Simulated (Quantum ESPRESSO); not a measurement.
# Monolayer T-PtS2: surface electronic structure, part 3 of 7

Aim: the bands that angle-resolved photoemission would see on monolayer T-PtS2, and the vacuum level. Spin–orbit coupling is left out of the bands unless a step names it.

Quantum ESPRESSO 7.5; DFT, PBEsol, plane waves, ultrasoft GBRV pseudopotentials, scalar-relativistic.

So far, gap on the k-mesh (eV): step 2 (the crystal that the slab is cut from: self-consistent run) 0.775.

### 4. Projected DOS and spectra

projwfc.x splits the states by atom and shell, which the spectra need, since each shell has its own cross section.

The input, projwfc.in:

```
&projwfc
  prefix = 'pes'
  outdir = './tmp'
  filpdos = 'pes'
  ngauss = 0
  degauss = 0.00735
  DeltaE = 0.05
  Emin = -18.91
  Emax = 23.09
/
```

Run with:

```sh
OMP_NUM_THREADS=1 mpirun -n 4 projwfc.x -nk 4 -in projwfc.in > projwfc.out
```

Log:

```text
[banner, memory and clock lines left out]
Program PROJWFC v.7.5 starts

          URL

     ./tmp/pes.save/

     IMPORTANT: XC functional enforced from input :
     Exchange-correlation= PBESOL
                           (   1   4  10   8   0   0   0)
     Any further DFT definition will be discarded
     Please, verify this is what you really want

     G-vector sticks info

     negative rho (up, down):  1.657E-01 0.000E+00

     Gaussian broadening (read from input): ngauss,degauss=   0    0.007350

     Calling projwave ....

  Problem Sizes
  natomwfc =           20
  nbnd     =           26
  nkstot   =          131
  npwx     =         1602
  nkb      =           54

     Atomic states used for projection
     (read from pseudopotential files):

     state #   1: atom   1 (Pt ), wfc  1 (l=1 m= 1)
     state #   2: atom   1 (Pt ), wfc  1 (l=1 m= 2)
     state #   3: atom   1 (Pt ), wfc  1 (l=1 m= 3)
     state #   4: atom   1 (Pt ), wfc  2 (l=2 m= 1)
     state #   5: atom   1 (Pt ), wfc  2 (l=2 m= 2)
     state #   6: atom   1 (Pt ), wfc  2 (l=2 m= 3)
     state #   7: atom   1 (Pt ), wfc  2 (l=2 m= 4)
     state #   8: atom   1 (Pt ), wfc  2 (l=2 m= 5)
     state #   9: atom   1 (Pt ), wfc  3 (l=0 m= 1)
     state #  10: atom   1 (Pt ), wfc  4 (l=1 m= 1)
     state #  11: atom   1 (Pt ), wfc  4 (l=1 m= 2)
     state #  12: atom   1 (Pt ), wfc  4 (l=1 m= 3)
     state #  13: atom   2 (S  ), wfc  1 (l=0 m= 1)
     state #  14: atom   2 (S  ), wfc  2 (l=1 m= 1)
     state #  15: atom   2 (S  ), wfc  2 (l=1 m= 2)
     state #  16: atom   2 (S  ), wfc  2 (l=1 m= 3)
     state #  17: atom   3 (S  ), wfc  1 (l=0 m= 1)
     state #  18: atom   3 (S  ), wfc  2 (l=1 m= 1)
     state #  19: atom   3 (S  ), wfc  2 (l=1 m= 2)
     state #  20: atom   3 (S  ), wfc  2 (l=1 m= 3)

 k =   0.0000000000  0.0000000000  0.0000000000
==== e(   1) =   -43.22461 eV ====
     psi = 0.495*[#   2]+0.495*[#   3]+0.004*[#  11]+0.004*[#  12]
    |psi|^2 = 1.000
==== e(   2) =   -43.22461 eV ====
     psi = 0.495*[#   2]+0.495*[#   3]+0.004*[#  11]+0.004*[#  12]
    |psi|^2 = 1.000
==== e(   3) =   -43.05196 eV ====
     psi = 0.997*[#   1]+0.001*[#  13]+0.001*[#  17]
    |psi|^2 = 1.000
==== e(   4) =    -4.94032 eV ====
     psi = 0.383*[#   9]+0.289*[#  13]+0.289*[#  17]+0.013*[#   4]+0.012*[#  14]
          +0.012*[#  18]
    |psi|^2 = 0.999
==== e(   5) =    -1.63562 eV ====
     psi = 0.388*[#  13]+0.388*[#  17]+0.219*[#  10]+0.003*[#   1]
    |psi|^2 = 0.998
==== e(   6) =     3.56988 eV ====
     psi = 0.267*[#   7]+0.267*[#   8]+0.077*[#  15]+0.077*[#  16]+0.077*[#  19]
          +0.077*[#  20]+0.076*[#   5]+0.076*[#   6]
    |psi|^2 = 0.993
==== e(   7) =     3.56988 eV ====
     psi = 0.267*[#   7]+0.267*[#   8]+0.077*[#  15]+0.077*[#  16]+0.077*[#  19]
          +0.077*[#  20]+0.076*[#   5]+0.076*[#   6]
    |psi|^2 = 0.993
==== e(   8) =     3.69662 eV ====
     psi = 0.387*[#   4]+0.275*[#  14]+0.275*[#  18]+0.030*[#  13]+0.030*[#  17]

    |psi|^2 = 0.997
==== e(   9) =     6.64198 eV ====
     psi = 0.378*[#   5]+0.378*[#   6]+0.116*[#   7]+0.116*[#   8]
    |psi|^2 = 0.990
==== e(  10) =     6.64198 eV ====
     psi = 0.378*[#   5]+0.378*[#   6]+0.116*[#   7]+0.116*[#   8]
    |psi|^2 = 0.990
==== e(  11) =     8.85144 eV ====
     psi = 0.569*[#   4]+0.165*[#  14]+0.165*[#  18]+0.052*[#   9]+0.018*[#  13]
          +0.018*[#  17]
    |psi|^2 = 0.987
==== e(  12) =     9.51796 eV ====
     psi = 0.234*[#  15]+0.234*[#  16]+0.234*[#  19]+0.234*[#  20]+0.028*[#  11]
          +0.028*[#  12]
    |psi|^2 = 0.993
==== e(  13) =     9.51796 eV ====
     psi = 0.234*[#  15]+0.234*[#  16]+0.234*[#  19]+0.234*[#  20]+0.028*[#  11]
          +0.028*[#  12]
    |psi|^2 = 0.993
==== e(  14) =    10.53172 eV ====
     psi = 0.462*[#  14]+0.462*[#  18]+0.048*[#  10]+0.005*[#  13]+0.005*[#  17]

    |psi|^2 = 0.982
==== e(  15) =    13.10283 eV ====
     psi = 0.171*[#  15]+0.171*[#  16]+0.171*[#  19]+0.171*[#  20]+0.109*[#   7]
          +0.109*[#   8]+0.038*[#   5]+0.038*[#   6]
    |psi|^2 = 0.977
==== e(  16) =    13.10283 eV ====
     psi = 0.171*[#  15]+0.171*[#  16]+0.171*[#  19]+0.171*[#  20]+0.109*[#   7]
          +0.109*[#   8]+0.038*[#   5]+0.038*[#   6]
    |psi|^2 = 0.977
[...]
psi = 0.585*[#  10]+0.085*[#  13]+0.085*[#  17]+0.036*[#  14]+0.036*[#  18]

[...]
psi = 0.540*[#   9]+0.152*[#  13]+0.152*[#  17]+0.041*[#  14]+0.041*[#  18]
          +0.014*[#   4]
[...]
psi = 0.369*[#  11]+0.369*[#  12]+0.011*[#  15]+0.011*[#  16]+0.011*[#  19]
          +0.011*[#  20]+0.004*[#   2]+0.004*[#   3]
[...]
psi = 0.369*[#  11]+0.369*[#  12]+0.011*[#  15]+0.011*[#  16]+0.011*[#  19]
          +0.011*[#  20]+0.004*[#   2]+0.004*[#   3]
[...]
psi = 0.015*[#   4]+0.005*[#   9]+0.003*[#  13]+0.003*[#  17]+0.003*[#  14]
          +0.003*[#  18]
[...]
psi = 0.003*[#   7]+0.003*[#   8]+0.001*[#   5]+0.001*[#   6]
[...]
psi = 0.003*[#   7]+0.003*[#   8]+0.001*[#   5]+0.001*[#   6]
[...]
psi = 0.025*[#  11]+0.025*[#  12]+0.002*[#  15]+0.002*[#  16]+0.002*[#  19]
          +0.002*[#  20]
[...]
+0.002*[#  20]
[...]
+0.002*[#  16]+0.002*[#  19]+0.002*[#  20]
[...]
k =   0.0000000000  0.0000000000  0.0878979122
[...]
psi = 0.495*[#   2]+0.495*[#   3]+0.004*[#  11]+0.004*[#  12]
[...]
psi = 0.495*[#   2]+0.495*[#   3]+0.004*[#  11]+0.004*[#  12]
[...]
psi = 0.997*[#   1]+0.001*[#  13]+0.001*[#  17]
[...]
+0.014*[#   4]+0.013*[#  10]
[...]
+0.001*[#  14]+0.001*[#  18]
[...]
+0.077*[#  20]+0.076*[#   5]+0.076*[#   6]
[...]
+0.077*[#  20]+0.076*[#   5]+0.076*[#   6]
[...]
+0.006*[#  10]
[...]
psi = 0.378*[#   5]+0.378*[#   6]+0.117*[#   7]+0.117*[#   8]
[...]
psi = 0.378*[#   5]+0.378*[#   6]+0.117*[#   7]+0.117*[#   8]
[...]
+0.016*[#  17]+0.014*[#  10]
[...]
+0.027*[#  12]
[...]
+0.027*[#  12]
[...]
+0.022*[#  17]+0.011*[#   9]
[...]
+0.108*[#   8]+0.038*[#   5]+0.038*[#   6]
[...]
+0.108*[#   8]+0.038*[#   5]+0.038*[#   6]
[...]
+0.040*[#  18]
[...]
+0.020*[#  10]+0.019*[#   4]+0.001*[#  13]+0.001*[#  17]
[...]
+0.005*[#  20]+0.004*[#   5]+0.004*[#   6]+0.004*[#  10]
[...]
psi = 0.006*[#  10]+0.002*[#   7]+0.002*[#   8]
[...]
k =   0.0000000000  0.0962250449  0.2636937366
[...]
psi = 0.494*[#   2]+0.494*[#   3]+0.004*[#  11]+0.004*[#  12]
[...]
psi = 0.996*[#   1]+0.001*[#  10]+0.001*[#  13]+0.001*[#  17]
[...]
+0.028*[#  11]+0.028*[#  12]+0.017*[#   4]+0.011*[#  10]
[...]
+0.002*[#  15]+0.002*[#  16]+0.002*[#  19]+0.002*[#  20]
[...]
+0.001*[#  13]+0.001*[#  17]+0.001*[#  14]+0.001*[#  18]
[...]
k =   0.0000000000  0.0962250449 -0.3515916488
[...]
psi = 0.495*[#   2]+0.495*[#   3]+0.003*[#  11]+0.003*[#  12]
[...]
psi = 0.494*[#   2]+0.494*[#   3]+0.004*[#  11]+0.004*[#  12]
[...]
psi = 0.996*[#   1]+0.002*[#  10]
[...]
+0.002*[#  18]+0.002*[#  13]+0.002*[#  17]+0.001*[#   9]
[...]
+0.003*[#  19]+0.003*[#  20]+0.002*[#   2]+0.002*[#   3]
[...]
k =   0.0000000000  0.1924500897  0.0000000000
[...]
psi = 0.496*[#   2]+0.496*[#   3]+0.001*[#   9]
[...]
psi = 0.996*[#   1]+0.001*[#  13]+0.001*[#  17]
[...]
+0.009*[#   6]+0.004*[#  11]+0.004*[#  12]+0.001*[#  10]
[...]
psi = 0.004*[#   7]+0.004*[#   8]+0.002*[#  11]+0.002*[#  12]
[...]
k =   0.0000000000  0.1924500897  0.0878979122
[...]
psi = 0.496*[#   2]+0.496*[#   3]+0.001*[#   9]
[...]
psi = 0.996*[#   1]+0.001*[#  13]+0.001*[#  17]
[...]
+0.019*[#  20]+0.011*[#   5]+0.011*[#   6]+0.002*[#  10]
[...]
psi = 0.012*[#  11]+0.012*[#  12]+0.004*[#   7]+0.004*[#   8]
[...]
+0.002*[#   7]+0.002*[#   8]+0.001*[#   5]+0.001*[#   6]
[...]
+0.001*[#  13]+0.001*[#  17]+0.001*[#  11]+0.001*[#  12]
[...]
k =   0.0000000000  0.1924500897  0.1757958244
[...]
psi = 0.496*[#   2]+0.496*[#   3]
[...]
psi = 0.996*[#   1]+0.001*[#  13]+0.001*[#  17]
[...]
+0.007*[#   5]+0.007*[#   6]+0.002*[#  11]+0.002*[#  12]
[...]
k =   0.0000000000  0.1924500897  0.2636937366
[...]
psi = 0.496*[#   2]+0.496*[#   3]
[...]
psi = 0.996*[#   1]
[...]
psi = 0.009*[#  11]+0.009*[#  12]+0.003*[#   7]+0.003*[#   8]
[...]
k =   0.0000000000  0.1924500897 -0.3515916488
[...]
psi = 0.496*[#   2]+0.496*[#   3]
[...]
psi = 0.995*[#   1]
[...]
k =   0.0000000000  0.2886751346  0.0000000000
[...]
psi = 0.496*[#   2]+0.496*[#   3]+0.001*[#  14]+0.001*[#  18]
[...]
psi = 0.994*[#   1]
[...]
psi = 0.003*[#   9]+0.003*[#   7]+0.003*[#   8]
[...]
psi = 0.007*[#   9]+0.002*[#  14]+0.002*[#  18]
[...]
k =   0.0000000000  0.2886751346  0.0878979122
[...]
psi = 0.994*[#   1]
[...]
k =   0.0000000000  0.2886751346  0.1757958244
[...]
psi = 0.995*[#   1]
[...]
psi = 0.238*[#
[... cut ...]
  13]+0.007*[#  17]
[...]
k =  -0.0833333333  0.4330127018 -0.2636937366
[...]
+0.002*[#  16]+0.002*[#  19]+0.002*[#  20]
[...]
+0.004*[#  20]+0.002*[#   2]+0.002*[#   3]
[...]
+0.006*[#  11]+0.006*[#  12]+0.001*[#   1]
[...]
+0.004*[#  14]+0.004*[#  18]+0.002*[#  13]+0.002*[#  17]
[...]
+0.002*[#   2]+0.002*[#   3]+0.002*[#   5]+0.002*[#   6]
[...]
+0.020*[#  18]+0.003*[#   9]+0.002*[#   5]+0.002*[#   6]
[...]
+0.001*[#  15]+0.001*[#  16]+0.001*[#  19]+0.001*[#  20]
[...]
+0.003*[#  19]+0.003*[#  20]+0.001*[#  14]+0.001*[#  18]
[...]
k =  -0.0833333333  0.5292377467 -0.0878979122
[...]
+0.002*[#  16]+0.002*[#  19]+0.002*[#  20]
[...]
+0.002*[#   2]+0.002*[#   3]+0.001*[#   1]
[...]
+0.009*[#   5]+0.009*[#   6]+0.005*[#  13]+0.005*[#  17]
[...]
+0.011*[#   4]
[...]
+0.003*[#  12]
[...]
+0.001*[#   6]
[...]
+0.002*[#   8]
[...]
+0.001*[#   3]
[...]
+0.002*[#   5]+0.002*[#   6]+0.001*[#  13]+0.001*[#  17]
[...]
+0.003*[#  13]+0.003*[#  17]
[...]
+0.008*[#  14]+0.008*[#  18]+0.002*[#   1]
[...]
+0.002*[#  17]+0.002*[#  18]
[...]
+0.006*[#  19]+0.006*[#  20]+0.002*[#  13]+0.002*[#  17]
[...]
+0.001*[#  14]+0.001*[#  18]
[...]
k =  -0.0833333333  0.5292377467 -0.1757958244
[...]
+0.001*[#  17]
[...]
+0.002*[#  16]+0.002*[#  19]+0.002*[#  20]
[...]
+0.002*[#  10]
[...]
+0.002*[#   4]
    |psi|^2 = 0.999
==== e(   5) =    -2.60256 eV ====
     psi = 0.324*[#  13]+0.324*[#  17]+0.143*[#  11]+0.143*[#  12]+0.018*[#  10]
[...]
+0.001*[#  19]+0.001*[#  20]
    |psi|^2 = 0.999
==== e(   6) =     3.08582 eV ====
     psi = 0.129*[#   9]+0.116*[#  15]+0.116*[#  16]+0.116*[#  19]+0.116*[#  20]
[...]
+0.002*[#  11]+0.002*[#  12]
    |psi|^2 = 0.992
==== e(   7) =     4.34519 eV ====
     psi = 0.264*[#   5]+0.264*[#   6]+0.082*[#  15]+0.082*[#  16]+0.082*[#  19]
[...]
+0.003*[#  14]+0.003*[#  18]+0.002*[#  10]
    |psi|^2 = 0.994
==== e(   8) =     5.53084 eV ====
     psi = 0.232*[#   4]+0.104*[#   7]+0.104*[#   8]+0.102*[#  14]+0.102*[#  18]
[...]
+0.004*[#   5]+0.004*[#   6]
    |psi|^2 = 0.993
==== e(   9) =     5.62719 eV ====
     psi = 0.115*[#   7]+0.115*[#   8]+0.105*[#  14]+0.105*[#  18]+0.083*[#  15]
          +0.083*[#  16]+0.083*[#  19]+0.083*[#  20]+0.067*[#   9]+0.057*[#  10]
          +0.027*[#  13]+0.027*[#  17]+0.014*[#  11]+0.014*[#  12]+0.005*[#   4]
          +0.002*[#   5]+0.002*[#   6]+0.001*[#   1]+0.001*[#   2]+0.001*[#   3]

    |psi|^2 = 0.991
==== e(  10) =     6.71373 eV ====
     psi = 0.128*[#  15]+0.128*[#  16]+0.128*[#  19]+0.128*[#  20]+0.078*[#   5]
          +0.078*[#   6]+0.054*[#   7]+0.054*[#   8]+0.040*[#  11]+0.040*[#  12]
          +0.026*[#   4]+0.022*[#  13]+0.022*[#  17]+0.020*[#  14]+0.020*[#  18]
          +0.012*[#  10]+0.011*[#   9]
    |psi|^2 = 0.993
==== e(  11) =     7.34220 eV ====
     psi = 0.603*[#   4]+0.133*[#   7]+0.133*[#   8]+0.017*[#   9]+0.014*[#  14]
          +0.014*[#  18]+0.012*[#  15]+0.012*[#  16]+0.012*[#  19]+0.012*[#  20]
          +0.009*[#   5]+0.009*[#   6]+0.004*[#  10]+0.003*[#  13]+0.003*[#  17]
          +0.002*[#  11]+0.002*[#  12]
    |psi|^2 = 0.994
==== e(  12) =     7.43748 eV ====
     psi = 0.224*[#   7]+0.224*[#   8]+0.099*[#   5]+0.099*[#   6]+0.047*[#  15]
          +0.047*[#  16]+0.047*[#  19]+0.047*[#  20]+0.037*[#   4]+0.033*[#  14]
          +0.033*[#  18]+0.017*[#  10]+0.009*[#  11]+0.009*[#  12]+0.00
```

The job ended after 1.4 s (4 MPI ranks of Intel Xeon 6975P-C (Granite Rapids), shared host).

This step gave:

* zero of energy: valence-band maximum
* gap from the DOS mesh: 0.736 eV
* share of occupied states in no projected shell: 0.0058 of the occupied states in the window

This run's widths, added to any smearing of the DOS itself: Gaussian 0.45 eV, Lorentzian 0.05 eV plus 0.08 an eV of depth. Intensity against binding energy, zero at the valence-band maximum; values in % of the maximum within 13 eV:

| binding energy (eV) | 21.2 eV | 150 eV | 600 eV | 1486.7 eV | 5414.7 eV |
| --- | --- | --- | --- | --- | --- |
| -1 | 1.30 | 1.57 | 1.47 | 1.29 | 1.22 |
| 0 | 8.45 | 18.3 | 10.7 | 6.94 | 5.57 |
| 1 | 32.9 | 58.6 | 39.0 | 28.4 | 24.3 |
| 2 | 61.7 | 79.9 | 67.8 | 57.2 | 52.8 |
| 3 | 82.7 | 66.6 | 83.1 | 81.6 | 80.3 |
| 4 | 59.1 | 40.5 | 57.8 | 58.8 | 58.2 |
| 5 | 78.6 | 68.4 | 80.6 | 77.5 | 75.6 |
| 6 | 61.7 | 63.9 | 65.6 | 60.1 | 57.9 |
| 7 | 68.7 | 64.8 | 70.6 | 66.3 | 64.3 |
| 8 | 14.4 | 16.5 | 15.9 | 14.2 | 13.7 |
| 9 | 3.77 | 4.80 | 4.81 | 4.30 | 4.16 |
| 10 | 1.86 | 3.52 | 3.40 | 2.92 | 2.83 |
| 11 | 1.15 | 4.54 | 4.16 | 3.38 | 3.28 |
| 12 | - | 11.1 | 9.79 | 7.61 | 7.36 |
| 13 | - | 38.4 | 33.7 | 26.0 | 25.1 |
| 14 | - | 30.1 | 25.8 | 19.7 | 19.3 |
| 15 | - | 14.3 | 11.7 | 8.71 | 8.78 |
| 16 | - | 5.61 | 4.65 | 3.48 | 3.52 |
| 17 | - | 2.39 | 2.04 | 1.57 | 1.56 |

Recipe: projected DOS times atomic cross section and asymmetry factor (unpolarised light, 45° from the beam), occupied states only, a Lorentzian width of 0.05 eV growing by 0.08 eV per eV of binding energy, and a resolution of 0.45 eV. Curves are cut 10 eV under the photon energy, above any shell that the free atom's threshold puts out of reach, or at the lower edge of the window: 11.2 eV at 21.2 eV, 17.4 eV at 150 eV, 17.4 eV at 600 eV, 17.4 eV at 1486.7 eV and 17.4 eV at 5414.7 eV. Matrix elements of the solid and inelastic losses aren't modelled, nor non-dipole terms, which matter above 3 keV.

Share of each shell in the spectrum's area (%), by photon energy:

| shell | 21.2 eV | 150 eV | 600 eV | 1486.7 eV | 5414.7 eV |
| --- | --- | --- | --- | --- | --- |
| Pt 5d | 81.6 | 19.9 | 61.2 | 78.9 | 83.9 |
| Pt 6s | 0.1 | 0.4 | 0.6 | 0.7 | 1.6 |
| S 3s | 0.0 | 20.0 | 15.0 | 11.2 | 10.7 |
| S 3p | 18.1 | 59.4 | 22.9 | 8.8 | 2.8 |

[end of part 3 of 7]

[Logs are printed without paths, hosts, clocks, repeated set-up lines and the standing remarks that a program may print on its own settings, such as how far it seeks lower states.]

[Hosts, paths, dates, database ids (printed as entryN), source tags and the programs' standing remarks are cut or masked in the printed files.]

[Maps of the electrostatic potential energy from the unnamed code leave out the sawtooth potential of an applied field or a dipole correction, so their vacuum need not be flat; work functions include it.]
